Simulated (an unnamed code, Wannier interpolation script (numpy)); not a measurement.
# Strain and the Hall conductivities of ZnAu

Aim: follow the Hall conductivities of ZnAu as the cell is strained.

Method: LDA, plane waves, spinors with spin–orbit coupling; Wannier interpolation on the unnamed code's states.

### Step 1. Set-up

It takes space group Pm-3m (No. 221, cubic). Conventional cell: a = 3.147 Å, b = 3.147 Å, c = 3.147 Å, α = 90.00°, β = 90.00°, γ = 90.00°. Zn has 8 Au at 2.73 Å nearest. Nearest to Au lie 8 Zn at 2.73 Å. Farther neighbours are not listed.

The cell is taken from the Crystallography Open Database. 

### Step 2. The state with spin–orbit coupling, the unnamed code

A spin Hall current needs spin–orbit coupling here, so the states are spinors from the start. The run fixes the density and the energy scale for the windows of the Wannier step. A path through the zone is solved too, as a test for the model.

File input.yaml:

```yaml
crystal:
  lattice:
    - [3.147, 0.0, 0.0]
    - [0.0, 3.147, 0.0]
    - [0.0, 0.0, 3.147]
  atoms:
    - { symbol: Zn, position: [0.5, 0.5, 0.5] }
    - { symbol: Au, position: [0.0, 0.0, 0.0] }
kpoints:
  mp_grid: { grid: [7, 7, 7] }
  band_path:
    path:
      - [0.0, 0.0, 0.0]
      - [0.0, 0.5, 0.0]
      - [0.5, 0.5, 0.0]
      - [0.0, 0.0, 0.0]
      - [0.5, 0.5, 0.5]
      - [0.0, 0.5, 0.0]
    npoints: 15
scf:
  occupations: { method: fermi_dirac, width: 0.05 }
  n_extra_bands: 15
  max_iter: 120
hamiltonian:
  xc: lda
magnetization:
  noncollinear: true
  spin_orbit: true
output:
  write_bands: true
  eigenvalues: true
checkpoint:
  write: ck
```

Launch:

```
dft run input.yaml --threads 4 --pin off --max-ram 9216MiB --backend cpu --events-out ev --progress --plain --runs-dir out
```

Numbers of over 12 decimals in the logs are rounded to 6 here.

Log:

```text
scf.n_extra_bands = 15 over 31 filled bands (N_el = 31.0): the run solves 46 bands
Engine: dft, x86_64-unknown-linux-gnu
Pseudopotentials: kind: paw_fr
Pseudopotential: Zn, paw_fr, valence charge 12, recommended cutoff 420 eV (normal), Zn.paw#standard-fr
Pseudopotential: Au, paw_fr, valence charge 19, recommended cutoff 420 eV (normal), Au.paw#standard-fr
Functional definition: SPW92
[...]
k-point 0: bands = [... 27 lower, 12.8634, 13.6083, 13.6083, 20.7183, 20.7183, 21.9228, 21.9228, 21.9228, ... 11 higher]
  k-point 1: bands = [... 27 lower, 12.7576, 13.4286, 13.4286, 19.3031, 19.3031, 21.8278, 21.8278, 22.5970, ... 11 higher]
  k-point 2: bands = [... 27 lower, 12.4360, 13.1830, 13.1830, 16.4510, 16.4510, 23.4803, 23.4803, 24.3453, ... 11 higher]
  k-point 19: bands = [... 27 lower, 13.5258, 17.3805, 17.3805, 18.3046, 18.3046, 19.6898, 19.6898, 20.4459, ... 11 higher]
[key lines of the parts left out:]
SCF converged after 9 iterations
Magnetization: |M| = 0.0000 μB,  M = (+0.0000, +0.0000, +0.0000) μB
Free energy (F): -16147.729434 eV
Fermi energy:    16.847175 eV
```

It took 3.5 s on 4 threads of Intel Xeon Platinum 8488C (Sapphire Rapids), shared host; peak memory 0.52 GiB.

Numbers from this step:

```yaml
fermi_energy: 16.85 eV
```

The run, held to time reversal, converged; its Fermi energy lies at 16.85 eV on this program's zero.

### Step 3. The Wannier set

The dense sums are done on a tight-binding model made from this coarse mesh. The frozen window covers the Fermi energy, where the model has to be best; the outer window reaches high to give the trial orbitals states to project on.

Trial orbitals: Zn 4s, Zn 4p, Zn 3d, Au 6s, Au 6p and Au 5d (36 spinor functions). The windows are counted from the Fermi energy of the run before: outer to 39.9 eV above it, frozen to 3.0 eV.

input.yaml, the sections that differ from step 2:

```yaml
kpoints:
  mp_grid: { grid: [7, 7, 7] }
checkpoint:
  read: ck
output:
  wannier:
    kmesh: [4, 4, 4]
    projections:
      - { species: Zn, l: s, shell: 4 }
      - { species: Zn, l: p, shell: 4 }
      - { species: Zn, l: d, shell: 3 }
      - { species: Au, l: s, shell: 6 }
      - { species: Au, l: p, shell: 6 }
      - { species: Au, l: d, shell: 5 }
    seedname: w
    disentanglement:
      window: [5.86, 56.72]
      frozen_window: [5.86, 19.85]
      conv_tol: 1.0e-07
      mix: 1.0
    minimise: true
    conv_tol: 1.0e-05
    max_iter: 1500
    write_tb: true
# crystal, scf, hamiltonian, magnetization: as in step 2
```

Log:

```text
Zn: the file doesn't list 4p, so it is added from the neutral free atom; the dataset's partial waves leave at most 2.0e-4 of an orbital's norm unspanned inside its sphere
Au: the file doesn't list 6p, so it is added from the neutral free atom; the dataset's partial waves leave at most 1.8e-2 of an orbital's norm unspanned inside its sphere
[...]
Crystal: 2 atoms, lattice volume = 31.167 Å³
[...]
Wannier search: line search 1 of at most 1500: gauge-dependent spread (as the search counts it) 14.3939907 Å², largest recent change 5.7e0 Å² and fall left 5.5e-2 Å² against conv_tol 1.0e-5 Å², 0 stops escaped
WARN: <dir> by an estimate from the overlaps, the levels of the selected subspace lie 0.021 eV from the frozen bands on average, midway between mesh points. Up to 0.02 eV counts as a good interpolation. More projections, another frozen window or a finer output.wannier.kmesh can bring them closer
[key lines of the parts left out:]
SCF converged after 3 iterations
Magnetization: |M| = 0.0000 μB,  M = (+0.0000, +0.0000, +0.0000) μB
Free energy (F): -16147.729434 eV
Fermi energy:    16.847169 eV
```

Run time: 11 s. Hardware: 4 threads; peak memory 0.69 GiB; 31 s of CPU time.

Numbers from this step:

* gauge-invariant spread: 22.15 Å²
* total spread: 28.02 Å²
* line searches of the spread: 40
* subspace iterations: 32
* mean miss of frozen states between mesh points: 0.02127 eV

The run warns that some states missed the solver's threshold; the test on the path below shows whether that reached the model.

### Step 4. Sums over the zone

Now the model is summed over the zone. Several meshes show the convergence; the finer ones use the symmetry of the state to skip equivalent points.

A script picks the subspace from the projections, lowers the spread by a short descent, and takes spin and orbital operators from the orthonormalised projections. Pairs of states closer than 0.02 eV are damped in the spin and orbital sums (the key broadening serves the optics alone). Meshes are rounded to multiples of the Wannier mesh, and the results are averaged over the point group, which imposes its zeros and equalities. The tops of the windows are set anew from the energies on the Wannier mesh. 

File berry.in:

```
seed = w
model = projections
fermi_energy = 16.84718
temperature = 100
threads = 4
electrons = 23
meshes = 24 24 24  52 52 52  80 80 80
reduce_mesh = true
outer_window = 5.86 56.28
frozen_window = 5.86 19.85
subspace_iterations = 15
spread_steps = 150
start = atomic
broadening = 0.2
bands_file = bands.tsv
path = 0 0 0  0 0.5 0  0.5 0.5 0  0 0 0  0.5 0.5 0.5  0 0.5 0
check_window = 1.5
```

Launch:

```
python berry.py berry.in
```

Log:

```text
Wannier interpolation of Berry-phase quantities

 bands 86, functions 36, k-points 64 (4 4 4), neighbours 6
 states in the outer window: 66 to 74; frozen: 22 to 28
 subspace: Omega_I = 21.9636 A^2 after 15 iterations; least singular value of the projections 1.06e-01; spread descent 41 steps; share on the trial orbitals 0.9901
 total spread 35.9925 A^2
   n      centre (A)                     spread (A^2)
   1    1.5735    1.5735    1.5735     1.3853
   2    1.5735    1.5735    1.5735     1.3853
   3    1.5735    1.5735    1.5735     1.4303
   4    1.5735    1.5735    1.5735     1.4303
   5    1.5735    1.5735    1.5735     1.4304
   6    1.5735    1.5735    1.5735     1.4304
[...]
sums are averaged over 96 operations of the point group (48 with time reversal)
 Fermi level of the model for 23 electrons at 100 K: 16.6154 eV (-232 meV from the typed one)

 bands on the path within 1.5 eV of the Fermi level: miss against the run's own, r.m.s. 107.4 meV, largest 284 meV (130 levels)
 model ready after 8 s

 anomalous Hall conductivity at the Fermi level (S/cm)
   mesh            T = 0: yz          zx          xy    |  T: yz          zx          xy       seconds   points summed
   24   24   24          0.0         0.0         0.0  |         0.0         0.0         0.0       9.6     13824
   52   52   52          0.0         0.0         0.0  |         0.0         0.0         0.0       3.8      5376
   80   80   80          0.0         0.0         0.0  |         0.0         0.0         0.0      12.6     18304
 mesh 24 24 24: spin Hall z:xy x:yz y:zx     284.6     284.6     284.6; orbital    -435.8    -435.8    -435.8; Nernst   0.000   0.000   0.000
 mesh 52 52 52: spin Hall z:xy x:yz y:zx     295.7     295.7     295.7; orbital    -445.6    -445.6    -445.6; Nernst   0.000   0.000   0.000
 mesh 80 80 80: spin Hall z:xy x:yz y:zx     295.9     295.9     295.9; orbital    -446.7    -446.7    -446.7; Nernst   0.000   0.000   0.000
 largest part removed by the averaging on the shifted mesh 24 24 24 (noise of model and mesh): ahc 0, shc 4, ohc 8

 at the Fermi level, T = 100 K: states below 23.000, density of states 0.439 /eV a cell
[...]
plasma energies xx yy zz (eV):    8.684    8.684    8.684
[...]
spin Hall conductivity ((hbar/e) S/cm); rows current, columns field
   x         0.0        0.0        0.0
             0.0        0.0      295.9
             0.0     -295.9        0.0
   y         0.0        0.0     -295.9
             0.0        0.0        0.0
           295.9        0.0        0.0
   z         0.0      295.9        0.0
          -295.9        0.0        0.0
             0.0        0.0        0.0
 orbital (atom-centred) Hall conductivity ((hbar/e) S/cm); rows current, columns field
   x         0.0        0.0        0.0
             0.0        0.0     -446.7
             0.0      446.7        0.0
   y         0.0        0.0      446.7
             0.0        0.0        0.0
          -446.7        0.0        0.0
   z         0.0     -446.7        0.0
           446.7        0.0        0.0
             0.0        0.0        0.0
[...]
done after 34 s
```

Elapsed: 34 s, on 4 threads; peak memory 0.33 GiB; 2 min of CPU time.

The model misses the run's bands near the Fermi energy by more than 50 meV r.m.s. or 400 meV, so its sums are not taken as properties.

Read from the output:

```yaml
least_singular_value_of_the_projections: 0.1060
miss_along_the_path_near_the_fermi_energy_r_m_s: 0.1074 eV
miss_along_the_path_near_the_fermi_energy_largest: 0.2840 eV
```

### Step 5. SCF on spinors, the unnamed code

The cell is changed (volume strain -0.030, counted from the unstrained cell), and the chain is run anew.

The cell differs from the one that the last finished run ended in (a 3.147 → 3.115 Å, b 3.147 → 3.115 Å, c 3.147 → 3.115 Å).

input.yaml, the sections that differ from step 3:

```yaml
crystal:
  lattice:
    - [3.11520995, 0.0, 0.0]
    - [0.0, 3.11520995, 0.0]
    - [0.0, 0.0, 3.11520995]
  atoms:
    - { symbol: Zn, position: [0.5, 0.5, 0.5] }
    - { symbol: Au, position: [0.0, 0.0, 0.0] }
kpoints:
  mp_grid: { grid: [7, 7, 7] }
  band_path:
    path:
      - [0.0, 0.0, 0.0]
      - [0.0, 0.5, 0.0]
      - [0.5, 0.5, 0.0]
      - [0.0, 0.0, 0.0]
      - [0.5, 0.5, 0.5]
      - [0.0, 0.5, 0.0]
    npoints: 15
output:
  write_bands: true
  eigenvalues: true
checkpoint:
  write: ck
# scf, hamiltonian, magnetization: as in step 3
```

Launch:

```
dft run input.yaml --threads 4 --pin off --max-ram 9216MiB --backend cpu --events-out ev --progress --plain --runs-dir out
```

Log:

```text
[...]
Crystal: 2 atoms, lattice volume = 30.232 Å³
Basis set: ecut = 420 eV, 619 PW (Γ)
Bands: 46, of which v1, the nominal top of the filled ones, is band 31 counted from 1 (30 counted from 0)
Symmetry: 48 space group operations + 48 with time reversal
[...]
k-points: 20 of 343
Projection manifold: j_resolved (fully-relativistic pseudo-atomic orbitals)
[...]
k-point 0: bands = [... 27 lower, 13.4879, 14.2485, 14.2485, 21.4264, 21.4264, 22.6647, 22.6647, 22.6647, ... 11 higher]
  k-point 1: bands = [... 27 lower, 13.3714, 14.0569, 14.0569, 20.0345, 20.0345, 22.5795, 22.5795, 23.3661, ... 11 higher]
  k-point 2: bands = [... 27 lower, 13.0179, 13.7986, 13.7986, 17.1525, 17.1525, 24.2883, 24.2883, 25.1747, ... 11 higher]
  k-point 19: bands = [... 27 lower, 14.1694, 18.1145, 18.1145, 19.0877, 19.0877, 20.4297, 20.4297, 21.2001, ... 11 higher]
[key lines of the parts left out:]
SCF converged after 9 iterations
Magnetization: |M| = 0.0000 μB,  M = (+0.0000, +0.0000, +0.0000) μB
Free energy (F): -16147.764449 eV
Fermi energy:    17.571567 eV
```

Wall time 3.4 s (4 threads); peak memory 0.52 GiB; 12 s of CPU time.

Read from the output:

- Fermi energy: 17.57 eV

The run, held to time reversal, converged; its Fermi energy lies at 17.57 eV on this program's zero.

### Step 6. The Wannier set

The Wannier step is made anew for this run.

Trial orbitals: Zn 4s, Zn 4p, Zn 3d, Au 6s, Au 6p and Au 5d (36 spinor functions). The windows are counted from the Fermi energy of the run before: outer to 40.7 eV above it, frozen to 3.0 eV.

input.yaml, the sections that differ from step 5:

```yaml
kpoints:
  mp_grid: { grid: [7, 7, 7] }
checkpoint:
  read: ck
output:
  wannier:
    kmesh: [5, 5, 5]
    projections:
      - { species: Zn, l: s, shell: 4 }
      - { species: Zn, l: p, shell: 4 }
      - { species: Zn, l: d, shell: 3 }
      - { species: Au, l: s, shell: 6 }
      - { species: Au, l: p, shell: 6 }
      - { species: Au, l: d, shell: 5 }
    seedname: w
    disentanglement: { window: [6.26, 58.27], frozen_window: [6.26, 20.57] }
# crystal, scf, hamiltonian, magnetization: as in step 5
```

Log:

```text
[...]
Crystal: 2 atoms, lattice volume = 30.232 Å³
Basis set: ecut = 420 eV, 619 PW (Γ)
Bands: 46, of which v1, the nominal top of the filled ones, is band 31 counted from 1 (30 counted from 0)
Symmetry: 48 space group operations + 48 with time reversal
[...]
k-points: 20 of 343
Projection manifold: j_resolved (fully-relativistic pseudo-atomic orbitals)
[...]
k-point 0: bands = [... 27 lower, 13.4878, 14.2485, 14.2485, 21.4264, 21.4264, 22.6647, 22.6647, 22.6647, ... 11 higher]
  k-point 1: bands = [... 27 lower, 13.3713, 14.0568, 14.0568, 20.0345, 20.0345, 22.5795, 22.5795, 23.3661, ... 11 higher]
  k-point 2: bands = [... 27 lower, 13.0178, 13.7986, 13.7986, 17.1525, 17.1525, 24.2883, 24.2883, 25.1747, ... 11 higher]
  k-point 19: bands = [... 27 lower, 14.1694, 18.1145, 18.1145, 19.0877, 19.0877, 20.4297, 20.4297, 21.2001, ... 11 higher]
[key lines of the parts left out:]
SCF converged after 3 iterations
Magnetization: |M| = 0.0000 μB,  M = (+0.0000, +0.0000, +0.0000) μB
Free energy (F): -16147.764449 eV
Fermi energy:    17.571556 eV
```

The job ended after 9.4 s (4 threads; peak memory 0.94 GiB).

The run warns that some states missed the solver's threshold; the test on the path below shows whether that reached the model.

The run wrote the overlaps, projections and energies for the next step.

### Step 7. Berry-phase sums

The script again builds its own model from the overlaps and sums it.

File berry.in:

```
seed = w
model = projections
fermi_energy = 17.57157
temperature = 100
threads = 4
electrons = 23
meshes = 25 25 25  55 55 55  80 80 80
reduce_mesh = true
outer_window = 6.26 55.20
frozen_window = 6.26 20.57
subspace_iterations = 15
spread_steps = 150
start = atomic
l_leaves_out = 2 5  # p shells of the metals
broadening = 0.2
bands_file = bands.tsv
path = 0 0 0  0 0.5 0  0.5 0.5 0  0 0 0  0.5 0.5 0.5  0 0.5 0
check_window = 1.5
```

Launch:

```
python berry.py berry.in
```

Log:

```text
Wannier interpolation of Berry-phase quantities

 bands 80, functions 36, k-points 125 (5 5 5), neighbours 6
 states in the outer window: 64 to 70; frozen: 22 to 26
 subspace: Omega_I = 22.8821 A^2 after 15 iterations; least singular value of the projections 1.02e-01; spread descent 49 steps; share on the trial orbitals 0.9924
 total spread 37.4393 A^2
   n      centre (A)                     spread (A^2)
   1    1.5576    1.5576    1.5576     1.3916
   2    1.5576    1.5576    1.5576     1.3916
   3    1.5576    1.5576    1.5576     1.5451
   4    1.5576    1.5576    1.5576     1.5451
   5    1.5576    1.5576    1.5576     1.5451
   6    1.5576    1.5576    1.5576     1.5451
[...]
sums are averaged over 96 operations of the point group (48 with time reversal)
 Fermi level of the model for 23 electrons at 100 K: 17.3260 eV (-246 meV from the typed one)

 bands on the path within 1.5 eV of the Fermi level: miss against the run's own, r.m.s. 60.9 meV, largest 178 meV (128 levels)
 model ready after 16 s

 anomalous Hall conductivity at the Fermi level (S/cm)
   mesh            T = 0: yz          zx          xy    |  T: yz          zx          xy       seconds   points summed
   25   25   25          0.0         0.0         0.0  |         0.0         0.0         0.0      12.2     15625
   55   55   55          0.0         0.0         0.0  |         0.0         0.0         0.0       5.6      7000
   80   80   80          0.0         0.0         0.0  |         0.0         0.0         0.0      16.2     20625
 mesh 25 25 25: spin Hall z:xy x:yz y:zx     294.8     294.8     294.8; orbital     439.2     439.2     439.2; Nernst   0.000   0.000   0.000
 mesh 55 55 55: spin Hall z:xy x:yz y:zx     299.1     299.1     299.1; orbital     439.6     439.6     439.6; Nernst   0.000   0.000   0.000
 mesh 80 80 80: spin Hall z:xy x:yz y:zx     301.6     301.6     301.6; orbital     438.7     438.7     438.7; Nernst   0.000   0.000   0.000
 largest part removed by the averaging on the shifted mesh 25 25 25 (noise of model and mesh): ahc 0, shc 12, ohc 3

 at the Fermi level, T = 100 K: states below 23.001, density of states 0.494 /eV a cell
[...]
plasma energies xx yy zz (eV):    9.046    9.046    9.046
[...]
spin Hall conductivity ((hbar/e) S/cm); rows current, columns field
   x         0.0        0.0        0.0
             0.0        0.0      301.6
             0.0     -301.6        0.0
   y         0.0        0.0     -301.6
             0.0        0.0        0.0
           301.6        0.0        0.0
   z         0.0      301.6        0.0
          -301.6        0.0        0.0
             0.0        0.0        0.0
 orbital (atom-centred) Hall conductivity ((hbar/e) S/cm); rows current, columns field
   x         0.0        0.0        0.0
             0.0        0.0      438.7
             0.0     -438.7        0.0
   y         0.0        0.0     -438.7
             0.0        0.0        0.0
           438.7        0.0        0.0
   z         0.0      438.7        0.0
          -438.7        0.0        0.0
             0.0        0.0        0.0
[...]
done after 50 s
```

Elapsed: 50 s, on 4 threads; peak memory 0.56 GiB.

The model misses the run's bands near the Fermi energy by more than 50 meV r.m.s. or 400 meV, so its sums are not taken as properties.

Numbers from this step:

```
least singular value of the projections            : 0.1019
miss along the path near the Fermi energy, r.m.s.  : 0.06092 eV
miss along the path near the Fermi energy, largest : 0.1776 eV
```

### Step 8. The state with spin–orbit coupling, the unnamed code

The cell is changed (axial strain -0.040, counted from the unstrained cell), and the chain is run anew.

The cell differs from the one that the last finished run ended in (a 3.115 → 3.212 Å, b 3.115 → 3.212 Å, c 3.115 → 3.021 Å).

input.yaml, the sections that differ from step 6:

```yaml
crystal:
  lattice:
    - [3.21189343, 0.0, 0.0]
    - [0.0, 3.21189343, 0.0]
    - [0.0, 0.0, 3.02112]
  atoms:
    - { symbol: Zn, position: [0.5, 0.5, 0.5] }
    - { symbol: Au, position: [0.0, 0.0, 0.0] }
kpoints:
  mp_grid: { grid: [7, 7, 7] }
  band_path:
    path:
      - [0.0, 0.0, 0.0]
      - [0.0, 0.5, 0.0]
      - [0.5, 0.5, 0.0]
      - [0.0, 0.0, 0.0]
      - [0.0, 0.0, 0.5]
      - [0.0, 0.5, 0.5]
    npoints: 15
output:
  write_bands: true
  eigenvalues: true
checkpoint:
  write: ck
# scf, hamiltonian, magnetization: as in step 6
```

Launch:

```
dft run input.yaml --threads 4 --pin off --max-ram 9216MiB --backend cpu --events-out ev --progress --plain --runs-dir out
```

Log:

```text
[...]
Crystal: 2 atoms, lattice volume = 31.167 Å³
Basis set: ecut = 420 eV, 603 PW (Γ)
Bands: 46, of which v1, the nominal top of the filled ones, is band 31 counted from 1 (30 counted from 0)
Symmetry: 16 space group operations + 16 with time reversal
[...]
k-points: 40 of 343
Projection manifold: j_resolved (fully-relativistic pseudo-atomic orbitals)
[...]
k-point 0: bands = [... 27 lower, 12.8946, 13.6235, 13.6235, 20.3911, 20.3911, 21.3329, 21.3329, 22.9215, ... 11 higher]
  k-point 1: bands = [... 27 lower, 12.7312, 13.3806, 13.3806, 20.2145, 20.2145, 21.3859, 21.3859, 22.0765, ... 11 higher]
  k-point 2: bands = [... 27 lower, 12.3681, 13.0803, 13.0803, 17.2024, 17.2024, 23.0910, 23.0910, 23.9550, ... 11 higher]
  k-point 39: bands = [... 27 lower, 13.5905, 17.3878, 17.3878, 18.3257, 18.3257, 19.7053, 19.7053, 20.4395, ... 11 higher]
[key lines of the parts left out:]
SCF converged after 9 iterations
Magnetization: |M| = 0.0000 μB,  M = (+0.0000, +0.0000, +0.0000) μB
Free energy (F): -16147.730871 eV
Fermi energy:    16.646101 eV
```

Wall time 4 s (4 threads); peak memory 0.57 GiB.

Numbers from this step:

* Fermi energy: 16.65 eV

The run, held to time reversal, converged; its Fermi energy lies at 16.65 eV on this program's zero.

(Continued in part 2 of 2.)

[Logs and program files are shortened in this print: banners, set-up blocks, solver, clock and traceback lines can be left out without a mark of their own.]

[Logs are printed without paths, hosts, clocks, repeated set-up lines and the standing remarks that a program may print on its own settings, such as how far it seeks lower states.]

[Hosts, paths, dates, database ids (printed as entryN), source tags and the programs' standing remarks are cut or masked in the printed files.]

[Where a cell is said to come from a database of computed structures, the database is the Materials Project.]

[Lattice constants of own cells that a recipe calls measured were typed without a cited source.]
